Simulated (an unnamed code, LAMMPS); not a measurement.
## Glassy 71SiO2-12Al2O3-17CaO (mol %) (74 atoms) in motion

How do the atoms of glassy 71SiO2-12Al2O3-17CaO (mol %) (74 atoms) move, and what local order do they keep?

Program: the unnamed code. Level of theory: Kohn-Sham DFT, PBE, PAW (set soft_2), plane waves. Results are calculated unless marked as measured.

Most raw output is cut from this account.

### Step 1. Set-up

The cell holds 74 atoms: 17 Si, 6 Al, 4 Ca and 47 O. Its edges and angles: a = 9.817 Å, b = 9.817 Å, c = 9.817 Å, α = 90.0°, β = 90.0°, γ = 90.0°. 74 atoms (17 Si, 6 Al, 4 Ca, 47 O) placed at random at 2.49 g/cm³, melted at 4000 K for 10 ps at fixed volume with the Morse and Coulomb pair potential with partial charges (Pedone, Malavasi, Menziani, Cormack and Segre, J. Phys. Chem. B 110, 11780 (2006)). Quenched from 4000 K to 300 K at 500 K/ps and fixed volume, held 10 ps at zero pressure.

Before any run, some limits are plain. The quench rate of 500 K/ps is orders of magnitude faster than experiment, which tends to freeze in extra defects. The network of bonds at the start is that of the classical potential that made the cell. The Brillouin zone is sampled at Γ only, in a cell whose shortest periodic width is 10 Å.

### Step 2. How the cell was made

A classical potential makes the cell.

This step: classical MD, Morse and Coulomb pair potential with partial charges (Pedone, Malavasi, Menziani, Cormack and Segre, J. Phys. Chem. B 110, 11780 (2006)) (LAMMPS 22 Jul 2025 - Update 4).

File in.lmp:

```
# melt-quench of Si17Al6Ca4O47
units metal
atom_style charge
boundary p p p
region box block 0 10.1131 0 10.1131 0 10.1131
create_box 4 box
mass 1 28.0850   # Si
mass 2 26.9815   # Al
mass 3 40.0780   # Ca
mass 4 15.9990   # O
create_atoms 1 random 17 564434 NULL overlap 1.5 maxtry 2000
create_atoms 2 random 6 564441 NULL overlap 1.5 maxtry 2000
create_atoms 3 random 4 564448 NULL overlap 1.5 maxtry 2000
create_atoms 4 random 47 564455 NULL overlap 1.5 maxtry 2000
pair_style hybrid/overlay pedone 5.5 coul/long 8.0
pair_coeff * * coul/long
pair_coeff 1 4 pedone 0.340554 2.006700 2.100000 1   # Si-O
pair_coeff 2 4 pedone 0.361581 1.900442 2.164818 0.9   # Al-O
pair_coeff 3 4 pedone 0.030211 2.241334 2.923245 5   # Ca-O
pair_coeff 4 4 pedone 0.042395 1.379316 3.618701 22   # O-O
set type 1 charge 2.4
set type 2 charge 1.8
set type 3 charge 1.2
set type 4 charge -1.2
kspace_style pppm 1.0e-4
neigh_modify delay 0 every 1 check yes
thermo_style custom step time temp pe press density
thermo_modify norm yes
timestep 0.002
thermo 100
min_style cg
minimize 1e-4 1e-4 200 2000
reset_timestep 0
velocity all create 4000 564435 mom yes dist gaussian
# [... 11 lines left out ...]
fix md all nvt temp 4000 300 0.2
run 3700 post no
unfix md
thermo 1666
fix md all npt temp 300 300 0.2 iso 0 0 2
run 5000 post no
unfix md
write_dump all custom glass.dump id type xs ys zs modify sort id
```

On the command line:

```bash
lmp -in in.lmp -log none -nocite
```

### Step 3. Dynamics started at 300 K

A Nosé–Hoover thermostat steers the temperature while disturbing the dynamics little. The time step is 1.0 fs.

File input.yaml:

```yaml
crystal:
  lattice:
    - [9.81697, 0.0, 0.0]
    - [0.0, 9.81697, 0.0]
    - [0.0, 0.0, 9.81697]
  atoms:
    - { symbol: Si, position: [0.8336, 0.29343, 0.63079] }
    - { symbol: Si, position: [0.83925, 0.50571, 0.24854] }
    - { symbol: Si, position: [0.76854, 0.57311, 0.551] }
    - { symbol: Si, position: [0.70629, 0.80692, 0.90362] }
    - { symbol: Si, position: [0.96909, 0.18342, 0.91058] }
    - { symbol: Si, position: [0.81894, 0.19906, 0.21005] }
    - { symbol: Si, position: [0.87501, 0.97082, 0.43592] }
    - { symbol: Si, position: [0.3451, 0.87165, 0.74362] }
[... 62 atom lines left out ...]
    - { symbol: O, position: [0.31336, 0.63135, 0.53615] }
    - { symbol: O, position: [0.85068, 0.80509, 0.97883] }
    - { symbol: O, position: [0.59369, 0.86072, 0.01178] }
    - { symbol: O, position: [0.72802, 0.2043, 0.53179] }
kpoints:
  mp_grid: { grid: [1, 1, 1] }
hamiltonian:
  xc: pbe
scf:
  occupations: { method: fermi_dirac, width: 0.025 }
output:
  forces: true
md:
  timestep: 1.0
  n_steps: 200
  ensemble: nvt_nose_hoover
  temperature: 300
  initial_velocities: maxwell_boltzmann
  seed: 9389
```

On the command line:

```bash
dft run input.yaml --threads 4 --pin off --max-ram 8192MiB --backend cpu --events-out ev --progress --plain --runs-dir out
```

Elapsed: 9.4 min, on 4 threads of Intel Xeon Platinum 8259CL at 2.50GHz (Skylake/Cascade Lake), shared host; peak memory 1.3 GiB; 35 min of CPU time.

The program notes that it switched symmetry off.

Rows from the run:

| time (fs) | T (K) | potential (meV/atom) | conserved (meV/atom) |
| --- | --- | --- | --- |
| 0.0 | 300 | 0.0 | 0.00 |
| 13.0 | 518 | -28.1 | -0.09 |
| 27.0 | 368 | -10.4 | -0.01 |
| 40.0 | 428 | -20.0 | -0.05 |
| 53.0 | 469 | -27.9 | -0.07 |
| 67.0 | 402 | -22.7 | -0.06 |
| 80.0 | 409 | -26.2 | -0.06 |
| 93.0 | 450 | -34.0 | -0.11 |
| 107.0 | 379 | -27.0 | -0.08 |
| 120.0 | 422 | -34.4 | -0.10 |
| 133.0 | 421 | -36.4 | -0.11 |
| 147.0 | 352 | -29.9 | -0.09 |
| 160.0 | 309 | -26.2 | -0.10 |
| 173.0 | 351 | -33.0 | -0.12 |
| 187.0 | 329 | -32.0 | -0.10 |
| 200.0 | 313 | -31.4 | -0.10 |

Mean square displacement from the first frame to the last: Si 0.049 Å², Al 0.078 Å², Ca 0.10 Å², O 0.10 Å².

Table of mean square displacement by time lag:

| time lag (fs) | Al (Å²) | Ca (Å²) | O (Å²) | Si (Å²) |
| --- | --- | --- | --- | --- |
| 1.0 | 4.0e-5 | 1.7e-5 | 6.2e-5 | 3.5e-5 |
| 5.0 | 9.6e-4 | 4.2e-4 | 0.00150 | 8.5e-4 |
| 9.0 | 0.00292 | 0.00135 | 0.00459 | 0.00255 |
| 17.0 | 0.00841 | 0.00463 | 0.0133 | 0.00702 |
| 21.0 | 0.0111 | 0.00688 | 0.0178 | 0.00901 |
| 25.0 | 0.0135 | 0.00945 | 0.0219 | 0.0106 |
| 29.0 | 0.0153 | 0.0123 | 0.0258 | 0.0117 |
| 34.0 | 0.0168 | 0.0162 | 0.0304 | 0.0127 |
| 42.0 | 0.0186 | 0.0230 | 0.0376 | 0.0142 |
| 46.0 | 0.0197 | 0.0267 | 0.0409 | 0.0150 |
| 50.0 | 0.0209 | 0.0304 | 0.0440 | 0.0159 |
| 54.0 | 0.0224 | 0.0342 | 0.0468 | 0.0169 |
| 58.0 | 0.0240 | 0.0381 | 0.0494 | 0.0182 |
| 67.0 | 0.0275 | 0.0466 | 0.0560 | 0.0219 |
| 71.0 | 0.0288 | 0.0502 | 0.0593 | 0.0237 |
| 75.0 | 0.0298 | 0.0537 | 0.0628 | 0.0255 |
| 79.0 | 0.0306 | 0.0571 | 0.0663 | 0.0270 |
| 83.0 | 0.0313 | 0.0604 | 0.0698 | 0.0283 |
| 91.0 | 0.0328 | 0.0665 | 0.0762 | 0.0305 |
| 95.0 | 0.0337 | 0.0695 | 0.0792 | 0.0315 |
| 100.0 | 0.0348 | 0.0731 | 0.0829 | 0.0330 |

Over the second half of 200 fs the temperature averages 360 K with swings of 43 K r.m.s. The conserved energy stays within 0.13 meV/atom, peak to peak. From first frame to last Ca has the largest mean square displacement, 0.10 Å² at the end; the farthest move is 0.69 Å. The mean temperature of 360 K lies well off the 300 K of the input, so the thermostat hasn't yet brought the run to equilibrium. The count of bonds goes from 120 in the first frame to 120 in the last, by one set of cutoffs: 3 pairs passed out of them and 3 came within. The run spans 0.20 ps, too short for its means to be equilibrium values.

### Step 4. Distances and neighbours late in the run

The g(r) is a mean over the second half; what follows it is taken at the last frame.

Density 2.72 g/cm³, 12.79 Å³ an atom.

Mean of 14 frames. g(r), total and by pair (bins of 0.2 Å):

| r (Å) | total | O-O | O-Si | O-Al | O-Ca | Si-Si | Si-Al |
| --- | --- | --- | --- | --- | --- | --- | --- |
| 1.50 | 0.73 | 0.00 | 2.51 | 0.00 | 0.00 | 0.00 | 0.00 |
| 1.70 | 3.39 | 0.00 | 9.39 | 6.25 | 0.00 | 0.00 | 0.00 |
| 1.90 | 0.41 | 0.00 | 0.00 | 3.94 | 0.00 | 0.00 | 0.00 |
| 2.10 | 0.08 | 0.00 | 0.00 | 0.23 | 0.83 | 0.00 | 0.00 |
| 2.30 | 0.24 | 0.06 | 0.00 | 0.00 | 3.19 | 0.00 | 0.00 |
| 2.50 | 0.79 | 1.48 | 0.00 | 0.11 | 2.67 | 0.00 | 0.00 |
| 2.70 | 1.64 | 3.63 | 0.11 | 0.29 | 1.27 | 0.07 | 0.24 |
| 2.90 | 1.02 | 1.76 | 0.12 | 0.26 | 0.73 | 1.63 | 2.34 |
| 3.10 | 0.91 | 0.84 | 0.38 | 0.12 | 0.37 | 3.82 | 2.58 |
| 3.30 | 0.80 | 0.76 | 0.68 | 0.60 | 0.36 | 1.30 | 1.35 |
| 3.50 | 0.89 | 0.79 | 1.17 | 0.77 | 0.77 | 0.00 | 0.16 |
| 3.70 | 1.10 | 0.75 | 1.68 | 1.42 | 0.58 | 0.21 | 0.13 |
| 3.90 | 1.08 | 0.62 | 1.59 | 1.61 | 0.98 | 1.18 | 0.47 |
| 4.10 | 1.15 | 0.57 | 1.88 | 1.68 | 1.14 | 0.95 | 0.92 |
| 4.30 | 1.08 | 0.63 | 1.45 | 1.68 | 1.52 | 1.06 | 1.44 |
| 4.50 | 0.90 | 0.85 | 0.83 | 1.12 | 1.62 | 0.91 | 0.81 |
| 4.70 | 0.97 | 1.12 | 0.70 | 1.01 | 1.43 | 0.89 | 1.06 |

Bonds by pair of elements; cutoffs follow the first minimum of g(r), held within bounds set by covalent radii, and pairs that aren't listed don't count as bonded:

| pair A-B | cutoff (Å) | bonds | mean length (Å) | spread (Å) | shortest (Å) | B about A | A about B |
| --- | --- | --- | --- | --- | --- | --- | --- |
| O-Si | 2.12 | 68 | 1.64 | 0.052 | 1.53 | 1.45 | 4 |
| O-Al | 2.27 | 25 | 1.79 | 0.08 | 1.65 | 0.532 | 4.17 |
| O-Ca | 3.08 | 27 | 2.52 | 0.207 | 2.11 | 0.574 | 6.75 |

How many atoms have how many bonded neighbours:

| element | mean | 1 | 2 | 3 | 4 | 5 | 6 | 7 |
| --- | --- | --- | --- | --- | --- | --- | --- | --- |
| Al | 4.17 | 0 | 0 | 0 | 5 | 1 | 0 | 0 |
| Ca | 6.75 | 0 | 0 | 0 | 0 | 0 | 1 | 3 |
| O | 2.55 | 1 | 21 | 23 | 2 | 0 | 0 | 0 |
| Si | 4 | 0 | 0 | 0 | 17 | 0 | 0 | 0 |

Bond angles (no mean is given where the spread exceeds 20°):

| angle | count | mean (°) | spread (°) |
| --- | --- | --- | --- |
| O-Si-O | 102 | 109 | 6.6 |
| O-Ca-O | 78 | - | - |
| O-Al-O | 40 | 108 | 15.7 |
| Ca-O-Si | 35 | 110 | 18.9 |
| Si-O-Si | 25 | 142 | 13.3 |

Oxygen atoms by the number of network formers (Si, P, Ge, B, Al, As, Ga) bound to them:

| network formers bound to O | O atoms | per cent |
| --- | --- | --- |
| 0 | 0 | 0 |
| 1 | 3 | 6.4 |
| 2 | 42 | 89.4 |
| 3 | 2 | 4.3 |

Network units: each former by its oxygen neighbours and how many of them bridge to another former:

| former | O neighbours | bridging O | atoms |
| --- | --- | --- | --- |
| Si | 4 | 3 | 3 |
| Si | 4 | 4 | 14 |
| Al | 4 | 4 | 5 |
| Al | 5 | 5 | 1 |

Bond length by coordination (bonds to H left out):

| element | coordination | atoms | mean bond length (Å) |
| --- | --- | --- | --- |
| Al | 4 | 5 | 1.77 |
| Al | 5 | 1 | 1.85 |
| Ca | 6 | 1 | 2.48 |
| Ca | 7 | 3 | 2.53 |
| O | 1 | 1 | 1.53 |
| O | 2 | 21 | 1.65 |
| O | 3 | 23 | 1.97 |
| O | 4 | 2 | 2.15 |

Rings of the network by King's shortest-path rule, up to 12 atoms, one path for each pair of neighbours; H, halogens, alkali and alkaline-earth atoms are left out, and the last column divides by all other atoms, bonded or not:

| ring size (atoms) | rings | per network atom |
| --- | --- | --- |
| 4 | 1 | 0.014 |
| 6 | 1 | 0.014 |
| 8 | 3 | 0.043 |
| 10 | 10 | 0.143 |
| 12 | 9 | 0.129 |

For some of the pairs, g(r) has its first main peak near 2.7 Å (O-O), 1.6 Å (O-Si), 1.8 Å (O-Al), 2.4 Å (O-Ca), 3.1 Å (Si-Si) and 3.0 Å (Si-Al). With the cutoffs above, 83 % of Al atoms have 4, 75 % of Ca atoms have 7, 49 % of O atoms have 3 and all Si atoms have 4 bonded neighbours. The O-Si-O angle averages 109° with a spread of 7°. 89 % of the oxygens bridge two formers (Si and Al) and 6 % are non-bridging; 4 % join three. The commonest Si unit has 4 oxygens, 4 of them shared with other formers (14 of 17 atoms). Rings of 10 atoms are the most common (42 % of those counted); sizes run from 4 to 12, where the search stops.

[end of part 1 of 2]

[Logs are printed without paths, hosts, clocks, repeated set-up lines and the standing remarks that a program may print on its own settings, such as how far it seeks lower states.]

[Hosts, paths, dates, database ids (printed as entryN), source tags and the programs' standing remarks are cut or masked in the printed files.]
